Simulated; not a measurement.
# EuS (Fm-3m): vibrational entropy S against temperature, fitted and tested on a withheld row

The database entry behind the starting cell differs from later determinations by our own check (0.1 to 0.3 % short, probably kX units), so it need not match the best structure at ambient conditions.

System: EuS (Fm-3m), 1 Eu and 1 S in the cell. Cell as run: a = 4.153, b = 4.153, c = 4.153 Å, angles 60.0, 60.0, 60.0°, 2 atoms. From the study “EuS (Fm-3m): from the cell to its phonons”.

Method: DFT PBEsol+U, scalar-relativistic, plane waves, PAW. Settings shared by all rows: cutoff 420 eV, 12×12×12 k-mesh, 4×4×4 q-mesh, Gaussian occupations, smearing width 0.02 eV, collinear spin, U eff Eu: 6.0 eV, Hubbard terms Eu f U_eff 6 eV, starting moments 7.53 0 μB. The run is spin-polarised, with a total moment of 7.00 μB a cell (absolute 7.14). The program's warnings: magnetic order settling ended and stability check not made. Without the field, the optical modes at Γ form one degenerate level at 176 cm⁻¹. With the macroscopic field of the longitudinal modes the top of the zone-centre spectrum lies at 256 cm⁻¹, against 176 cm⁻¹ without it. The ferromagnetic order comes from parallel starting moments and need not be the ground state. Spin-orbit coupling is left out, which can matter for the heavy elements here. These are harmonic frequencies at zero temperature: anharmonic shifts, linewidths and thermal expansion are left out.

Harmonic thermodynamic functions per atom, from the density of states. Interpolated from a 4×4×4 q mesh.

Computed values, one withheld:

| temperature (K) | vibrational entropy S (J/mol-atom/K) |
| --- | --- |
| 0 | 0.00 |
| 50 | 4.62 |
| 100 | 13.58 |
| 200 | 27.52 |
| 300 | ? |
| 400 | 43.81 |
| 500 | 49.25 |
| 600 | 53.73 |
| 700 | 57.53 |
| 800 | 60.84 |
| 900 | 63.76 |
| 1000 | 66.37 |

Fit the rows given and predict the vibrational entropy S at temperature = 300 K.

**Law.** At high temperature the harmonic entropy is S = 3R [ln(T/θ₀) + 1] + b/T², with kθ₀ the geometric mean of ħω, so S − 3R ln T is a straight line in 1/T² (3R = 24.943 J/(mol K), T in K). Only rows from 300 K up are used. In symbols, S − 3R ln T = c0 + c1 (10⁴/T²), with vibrational entropy S in J/mol-atom/K.

**Fit.** Least squares on 7 rows: the means are 0.026951 for 10⁴/T² and -105.836 for S − 3R ln T; the sums about the means are Sxx = 0.00210642 and Sxy = 0.0117542. So c1 = Sxy/Sxx = 5.5802 and c0 = -105.836 − c1 × 0.026951 = -105.987.

| temperature (K) | 10⁴/T² | S − 3R ln T | computed | fit | computed − fit |
| --- | --- | --- | --- | --- | --- |
| 400 | 0.0625 | -105.6375 | 43.81 | 43.809 | 0.001 |
| 500 | 0.04 | -105.7635 | 49.25 | 49.250 | 0.000 |
| 600 | 0.027778 | -105.8312 | 53.73 | 53.729 | 0.001 |
| 700 | 0.020408 | -105.8762 | 57.53 | 57.533 | -0.003 |
| 800 | 0.015625 | -105.8969 | 60.84 | 60.837 | 0.003 |
| 900 | 0.012346 | -105.9149 | 63.76 | 63.757 | 0.003 |
| 1000 | 0.01 | -105.9329 | 66.37 | 66.372 | -0.002 |

The intercept is 3R (1 − ln θ₀), so θ₀ = exp(1 − c0/3R) = 190 K, or 132 cm⁻¹.

**Prediction.** At temperature = 300 K, 10⁴/T² = 0.11111, the fit gives S − 3R ln T = -105.3670, so the law predicts 36.905 J/mol-atom/K. The computed value is 36.90 J/mol-atom/K, within one unit of its last digit of the prediction. The row lies beyond the fitted rows, so this is an extrapolation.

Cost of the run (DFPT phonons, PBEsol+U, spin-polarised, EuS, 2 atoms, k-mesh 12×12×12, cutoff 420 eV, q-mesh 4×4×4): 6.1 min of wall time on 4 threads of Intel Xeon 6975P-C (Granite Rapids), shared host.

[Hosts, paths, dates, database ids (printed as entryN), source tags and the programs' standing remarks are cut or masked in the printed files.]
